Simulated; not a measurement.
# C_N in Si3N4 (P6_3/m), charge +1, part 2 of 2

Aim: the structure, spin and electronic states of C_N in Si3N4 (P6_3/m) with charge +1. The model is a cell of 126 host atoms with 1 N taken out and 1 C put in.

Plane-wave PAW DFT, PBEsol; relaxation and single points of a defect supercell at fixed charge in a uniform background.

So far: The structure; Relaxation, PBEsol.

### Step 2. Relaxation, PBEsol (continued)

Level of this step: plane-wave PAW DFT, PBEsol; relaxation of all atoms of a defect supercell at fixed charge in a uniform background; PAW set soft_1.

The steps of the relaxation:

```
step  energy less that of the first step (eV)  largest force component (eV/Å)
   1                                   0.0000                          3.6475
   2                                  -3.3694                          2.0779
   3                                  -5.3602                          0.1833
   4                                  -5.3818                          0.1669
   5                                  -5.3858                          0.0506
   6                                  -5.3866                          0.0179
```

The atoms that moved most (Å, from the sites as typed, ahead of the random displacement):

```
 atom      dx      dy      dz  length
 Si56  -0.034  -0.101   0.000   0.106
 Si59  -0.012   0.037  -0.059   0.071
Si101  -0.013   0.035   0.059   0.070
  N62  -0.033  -0.058   0.000   0.067
  C83  -0.059  -0.013   0.000   0.060
 Si52  -0.013  -0.052   0.001   0.054
  N66  -0.016   0.025  -0.040   0.050
 N108  -0.017   0.024   0.040   0.049
```

The largest force component ends at 0.0179 eV/Å, within the tolerance of 0.02 eV/Å. The energy fell by 5.39 eV, counted from the randomly displaced start.

Neighbours of C83 at the end:

```
 atom  distance (Å)
Si101         1.815
 Si59         1.816
 Si56         1.831
  N62         2.807
  N74         2.845
 N116         2.846
 N123         2.866
  N81         2.866
 N108         2.876
  N66         2.877
```

### Step 3. Single point on the relaxed structure

Defect states can disperse in a cell of this size, so the energy is taken again at a 2×2×2 shifted mesh, on the relaxed structure. This run also reports how far each state near the gap is spread.

The sampling is now a 2×2×2 shifted mesh.

File qp1.point/input.yaml:

```yaml
crystal:
  checkpoint: "../qp1.relax.run"
  host: checkpoint
total_charge: 1
basis:
  ecutwfc: 420
  xc_grid: 2
hamiltonian:
  xc: pbesol
  pseudopotentials: { kind: paw, paw: { folder: soft_1 }, xc_functional: pbe }
kpoints:
  mp_grid: { grid: [2, 2, 2], shift: [0.5, 0.5, 0.5] }
scf:
  occupations: { method: fermi_dirac, width: 0.01 }
  max_iter: 60
output:
  forces: true
  eigenvalues: true
  charged_corrections:
    epsilon: [4.29, 4.29, 4.37]
    static_epsilon: [8.29, 8.29, 8.25]
    defect_position: [0.576408, 0.453208, 0.583333]
  eigenstates: { localisation: true }
  populations: true
  band_densities: [{ bands: [v1, v1] }, { bands: [c1, c1] }]
  write_density: true
  write_potential: true
  volumetric_format: npy
checkpoint:
  read: "../qp1.relax.run"
  write: "../qp1.point.run"
  compress: false
  write_wavefunctions: false
  write_every: 100000
```

Started as:

```bash
$ dft run input.yaml --threads 8 --pin off --max-ram 22609MiB --backend cpu --events-out ev --progress --plain --runs-dir out
```

Numbers of over 12 decimals in the logs are rounded to 6 here.

Output:

```text
[...]
crystal.checkpoint: the structure is that of <dir>, a `relax` run, at its step 6: its result, under pbesol at a charge of 1 e; 126 atoms read, 0 with a starting moment; crystal.structure_sha256 for this input is
[...]
Crystal: 126 atoms, lattice volume = 1318.628 Å³
Basis set: ecut = 420 eV, 25805 PW (Γ), exchange–correlation on 180×180×120 points (8 copies of the dense FFT grid, shifted against one another)
Bands: 413, of which v1, the nominal top of the filled ones, is band 287 counted from 1 (286 counted from 0)
Symmetry: 1 space group operations
[...]
k-points: 4 of 8 (time reversal used)
[...]
Stability of the state it starts from, as read at its close in the unpolarized treatment: not read negative (Ritz values of 1 − χ₀K, real part plus size of imaginary part, from 1.1 to 1.5, by its mixing steps under no symmetry)
[...]
iter 1 solved again at ethr=2.23e-5 eV; its pass at ethr=3.10e-3 eV (dr2=1.28e-1 eV) is discarded
[...]
SCF iter   9: F=-60836.804054 eV  HF=-60836.804054 eV  |F-HF|=3.51e-9  |Δ(HF+E_count)|=   3.25e-8  Δρ=8.89e-7  dr2=1.29e-8  ethr=1.74e-11  ⟨swp⟩=16.0  Hψ=11951  notcnv=0
SCF 1 converged in 9 iterations: F = -60836.804054 eV  dr2 = 1.29e-8
[...]
SCF converged after 9 iterations
Free energy (F): -60836.804054 eV
[...]
Internal energy: -60836.803985 eV  (E = F + TS)
E sigma→0 (E₀):  -60836.804019 eV
Entropy (-TS):   -0.000069 eV (-0.001 meV/atom)
Fermi energy:    8.055949 eV
[...]
--- Forces (eV/Å), atoms counted from 1 ---
  atom   1  Si    -0.03664157    -0.01405896    -0.03447151
  atom   2  Si     0.01013640     0.01993604     0.03240151
  [... 53 atoms left out ...]
  atom  56  Si    -0.00780556     0.11496476    -0.01500988
  [... 2 atoms left out ...]
  atom  59  Si    -0.01875760    -0.06663380     0.08431021
  [... 2 atoms left out ...]
  atom  62  N     -0.02438438    -0.05760747     0.00368470
  [... 11 atoms left out ...]
  atom  74  N      0.03952721    -0.04903461    -0.01174659
  [... 6 atoms left out ...]
  atom  81  N      0.04035253     0.04454846    -0.01699432
  [... 1 atom left out ...]
  atom  83  C      0.01936041    -0.01830581    -0.00394895
  [... 17 atoms left out ...]
  atom 101  Si    -0.01142971    -0.04295557    -0.07940229
  [... 6 atoms left out ...]
  atom 108  N     -0.02716696     0.04919250    -0.00487794
  [... 7 atoms left out ...]
  atom 116  N      0.02736790    -0.04178352     0.01616066
  [... 6 atoms left out ...]
  atom 123  N      0.04954315     0.03625264     0.00996358
  [... 3 atoms left out ...]
  max |Σ_I F_I| component: 5.23e-6 eV/Å
[...]
F Makov-Payne    = n/a  (the rows are of the electrons' constant alone; dft place-levels tells what screens the charge)
[...]
--- Band table (eV) ---
[...]
[... further k-points left out ...]
--- Löwdin populations: 126 sites ---
  site symbol       q [e]
     0     Si      2.6377
     1     Si      2.6400
  [... 53 atoms left out ...]
    55     Si      2.7052
  [... 2 atoms left out ...]
    58     Si      2.7044
  [... 2 atoms left out ...]
    61      N      5.9071
  [... 11 atoms left out ...]
    73      N      5.8704
  [... 6 atoms left out ...]
    80      N      5.8747
  [... 1 atom left out ...]
    82      C      4.7318
  [... 17 atoms left out ...]
   100     Si      2.7047
  [... 6 atoms left out ...]
   107      N      5.8920
  [... 7 atoms left out ...]
   115      N      5.8708
  [... 6 atoms left out ...]
   122      N      5.8744
  [... 3 atoms left out ...]
  spilling = 0.014017 (of n_electrons = 574.000000)
--- Band densities, each state counted as filled ---
  window                                       electrons  max residual (eV)  cut levels
  bands: [v1, v1]                               2.000000             1.6e-9           0
  bands: [c1, c1]                               2.000000             9.0e-5           0
```

Run time: 2.3 min. Hardware: 8 threads of Arm Neoverse V2, shared host; peak memory 9.1 GiB; 18 min of CPU time.

In the SCF lines HF is the Harris–Foulkes energy and dr2 the Hartree energy of the density residual, in eV; the loop may stop once dr2 is under the threshold and the program's other checks hold. Hψ counts applications of the Hamiltonian.

Under PBEsol at a 2×2×2 shifted mesh the largest force component on this structure is 0.11 eV/Å, so it isn't at rest in these settings.

States next to the filling edge at the first k-point, on the run's own zero (eigenstates.tsv). The participation number counts the atoms that a state is spread over, of 126; bands count from 0.

```
spin  band  energy (eV)  occupation  participation  largest share on  share
both   281        7.556        2.00           21.2               N22   0.08
both   282        7.620        2.00           62.2              N120   0.03
both   283        7.701        2.00           36.5               N62   0.07
both   284        7.770        2.00           30.7              N106   0.06
both   285        7.790        2.00           57.0               N23   0.05
both   286        7.870        2.00           52.5               N63   0.05
both   287        8.135        0.00            5.4               C83   0.42
both   288       12.672        0.00          111.0               Si5   0.02
both   289       12.704        0.00          110.1               Si7   0.02
both   290       12.714        0.00          105.4               Si9   0.02
both   291       12.975        0.00           93.3               Si5   0.02
```

Under PBEsol at the first k-point of a 2×2×2 shifted mesh, the highest filled state is spread over 53 of 126 atoms, and the lowest empty one, 0.26 eV above it, is spread over 5 of 126 atoms.

Löwdin populations of the atoms near the centre, and their excess over far atoms of the same element, which can also hold differences between inequivalent host sites (the log counts sites from 0):

```
 atom  distance from the centre (Å)  electrons  excess
  C83                          0.06      4.732       -
Si101                          1.81      2.705   0.066
 Si59                          1.81      2.704   0.066
 Si56                          1.84      2.705   0.067
 N123                          2.83      5.874  -0.023
  N81                          2.83      5.875  -0.023
  N74                          2.83      5.870  -0.027
 N116                          2.83      5.871  -0.027
```

Smooth density of the highest filled band in the ab plane at fractional z = 0.583, through the centre, with atoms of Si and N and C within 0.45 Å of it.

Ten steps, logarithmic in the rise over the least value, from '0' (0.00 × 1e-2 Å⁻³) to '9' (2.41 × 1e-2 Å⁻³), each cell a mean:
```
0000000000111100000001378731100000000
0000000000000000011111233111100000000
0000000000000000001100000011000000100
0001100012100000000000000000000023320
0011000244310000000112210000000145310
1100001235310000013445310000001442000
4421000122000000013322100000001220002
9631000000000000011000001100000000037
7410000000000000000000001000000000257
1011000000000000000000000000001111122
0011000000000000000011110000000000000
0000000122100000011234310000000000000
0000001342000000112466432100000112310
0000002431000000012345532000002455310
0100001110013421011133310000013422100
1100000000269741001121100000001000001
1000000111477520001110000000000000011
0000011111232000000000000000000000000
0000001000000000000001100000000000000
0000000000000000000134310001110001210
0000001112200000000254200001100034421
0000013444100000002552001111000124420
0000023321000110012320014552000012100
0000000000012110000000159962100000000
```
Columns run along a (13.2 Å), rows up along b (13.2 Å). Atoms in or near the plane, at fractional coordinates: Si at (0.02, 0.81), Si at (0.35, 0.47), Si at (0.69, 0.14), Si at (0.19, 0.21), Si at (0.53, 0.88), Si at (0.86, 0.55), Si at (0.12, 0.65), Si at (0.44, 0.31), Si at (0.79, 0.98), N at (0.00, 0.67), N at (0.33, 0.33), N at (0.67, 0.00), N at (0.21, 0.46), N at (0.55, 0.12) and more.

Smooth density of the lowest empty band in the ab plane at fractional z = 0.583, through the centre, with atoms of Si and N and C within 0.45 Å of it.

Ten steps, logarithmic in the rise over the least value, from '0' (0.00 Å⁻³) to '9' (0.51 Å⁻³), each cell a mean:
```
0000000000000000000000000000000000000
0000000000000000000000000000000000000
0000000000000000000000000000000000000
0000000001000000000000000000000012210
0000000122000000000102210000000023200
0000000012100000012324200000001442000
0000000000000000013301000000001220000
0000000000000000000000000100000000000
0000000000000000000000000000000000000
0000000000000000000001100000000000000
0000000000000000000234430000000000000
0000000022100000013578633310000000000
0000000132000000135899876410000000000
0000002310000000246779975310000211100
0000001100000100132367653100001100000
0000000000011310002454321000000000000
0000000001221210001211000000000000000
0000000001100010000000000000000000000
0000000000000000000000000000000000000
0000000000000000000011100000000000000
0000000001100000000121000000000012110
0000002222100000000110000000000002210
0000012100000000000000000000000001000
0000000000000000000000000000000000000
```
Columns run along a (13.2 Å), rows up along b (13.2 Å). Atoms in or near the plane, at fractional coordinates: Si at (0.02, 0.81), Si at (0.35, 0.47), Si at (0.69, 0.14), Si at (0.19, 0.21), Si at (0.53, 0.88), Si at (0.86, 0.55), Si at (0.12, 0.65), Si at (0.44, 0.31), Si at (0.79, 0.98), N at (0.00, 0.67), N at (0.33, 0.33), N at (0.67, 0.00), N at (0.21, 0.46), N at (0.55, 0.12) and more.

Valence density in the ab plane at fractional z = 0.583, through the centre, with atoms of Si and N and C within 0.45 Å of it. It is the smooth field of the valence electrons, not physical close to the nuclei.

Values in e/Å³, 13 rows by 16 columns, each cell a mean:
```
0.0 0.1 0.1 0.1 0.1 0.1 0.1 0.1 0.2 0.8 1.9 0.8 0.2 0.2 0.1 0.0
0.2 0.2 0.1 0.1 0.4 0.2 0.1 0.2 0.2 0.4 0.2 0.1 0.2 0.2 0.4 0.3
0.2 0.2 0.2 1.9 2.3 0.3 0.1 0.3 1.5 1.5 0.2 0.1 0.2 1.5 2.7 0.7
1.6 0.5 0.5 1.4 0.5 0.0 0.0 0.5 2.2 0.9 0.1 0.1 0.2 0.9 0.7 0.7
2.1 0.5 0.2 0.2 0.0 0.0 0.0 0.2 0.2 0.1 0.1 0.1 0.1 0.1 0.3 2.1
0.2 0.2 0.2 0.1 0.2 0.1 0.2 0.1 0.1 0.1 0.2 0.1 0.2 0.2 0.4 0.5
0.1 0.1 0.4 2.1 1.3 0.3 0.2 0.1 0.4 1.2 0.6 0.1 0.2 0.5 1.2 0.3
0.1 0.1 0.9 1.9 0.6 0.7 0.5 0.3 1.2 0.9 0.1 0.0 0.2 2.0 2.4 0.3
0.1 0.1 0.1 0.2 1.2 2.9 0.9 0.3 0.4 0.1 0.0 0.0 0.2 0.5 0.3 0.1
0.1 0.1 0.2 0.3 1.0 0.8 0.3 0.2 0.1 0.1 0.1 0.1 0.1 0.1 0.1 0.1
0.2 0.2 0.3 0.5 0.4 0.1 0.1 0.1 0.7 1.1 0.4 0.2 0.2 0.1 0.8 0.9
0.1 0.1 0.8 2.8 1.0 0.1 0.1 0.4 2.5 1.7 0.4 0.4 0.2 0.7 2.8 1.1
0.0 0.1 0.8 1.2 0.2 0.1 0.1 0.2 0.4 0.3 1.9 1.8 0.4 0.6 0.5 0.1
```
Columns run along a (13.2 Å), rows up along b (13.2 Å). Atoms in or near the plane, at fractional coordinates: Si at (0.02, 0.81), Si at (0.35, 0.47), Si at (0.69, 0.14), Si at (0.19, 0.21), Si at (0.53, 0.88), Si at (0.86, 0.55), Si at (0.12, 0.65), Si at (0.44, 0.31), Si at (0.79, 0.98), N at (0.00, 0.67), N at (0.33, 0.33), N at (0.67, 0.00), N at (0.21, 0.46), N at (0.55, 0.12) and more.

From the caveats of place-levels on the PBEsol run of this state at a 2×2×2 shifted mesh, each cut to its opening words:

- charge +1: a band-filling correction moves a carrier to the host's band edge, which changes its energy by -0.132 eV

### Step 4. Summary of results

- charge: +1
- total moment: none, the run has no spin polarisation
- energy gained in the first finished relaxation of this state as set up: 5.39 eV, from the randomly displaced start
- largest displacement from the ideal sites: 0.11 Å
- neighbours of C83: Si 1.82, Si 1.82, Si 1.83, N 2.81, N 2.84, N 2.85, N 2.87, N 2.87, N 2.88, N 2.88 Å
- move of C83 off its site: 0.06 Å
- highest filled state at the first k-point: spread over 53 of 126 atoms
- lowest empty state at the first k-point: 0.26 eV above it, spread over 5 of 126 atoms

At charge +1 the cell relaxes by 5.39 eV from its start (a figure that depends in part on that start) in its first finished relaxation; after the last one (PBEsol) atoms stand up to 0.11 Å from the ideal sites; at the first k-point the highest filled state is spread over 53 of 126 atoms and the lowest empty one lies 0.26 eV above it. place-levels (PBEsol) holds charge +1 at 0 μB (lowest) and 2 μB (0.04 eV over the lowest), and puts (+1/0) at -0.14 eV (with band filling) above the valence top, with a gap of 4.19 eV. The energy fell by 5.387 eV from the randomly displaced start; against the sites as typed, Si56 ends farthest off, by 0.11 Å. Against a neutral run at the same places, place-levels reads the difference in charge as narrow (1.23 Å where it is widest against the cell, wide from 1.51 Å); the carrier so read can be that of either run. Under PBEsol at a 2×2×2 shifted mesh, the place-levels run that reads this state adds a band-filling term of -0.13 eV, which it does where it finds carriers beyond a band edge of the host. What this leaves open: the images are only 8.7 Å apart; PBEsol makes the gap too small and tends to spread out bound carriers; force components of up to 0.11 eV/Å remain in a run at the final settings.

[Logs are printed without paths, hosts, clocks, repeated set-up lines and the standing remarks that a program may print on its own settings, such as how far it seeks lower states.]

[Hosts, paths, dates, database ids (printed as entryN), source tags and the programs' standing remarks are cut or masked in the printed files.]

[A defect's name tells the site on which it was built; relaxed atoms can leave that site.]

[For some hosts the program warned that the k-mesh of the response run may be too coarse for force constants and the static dielectric constant; such warnings are not shown here.]
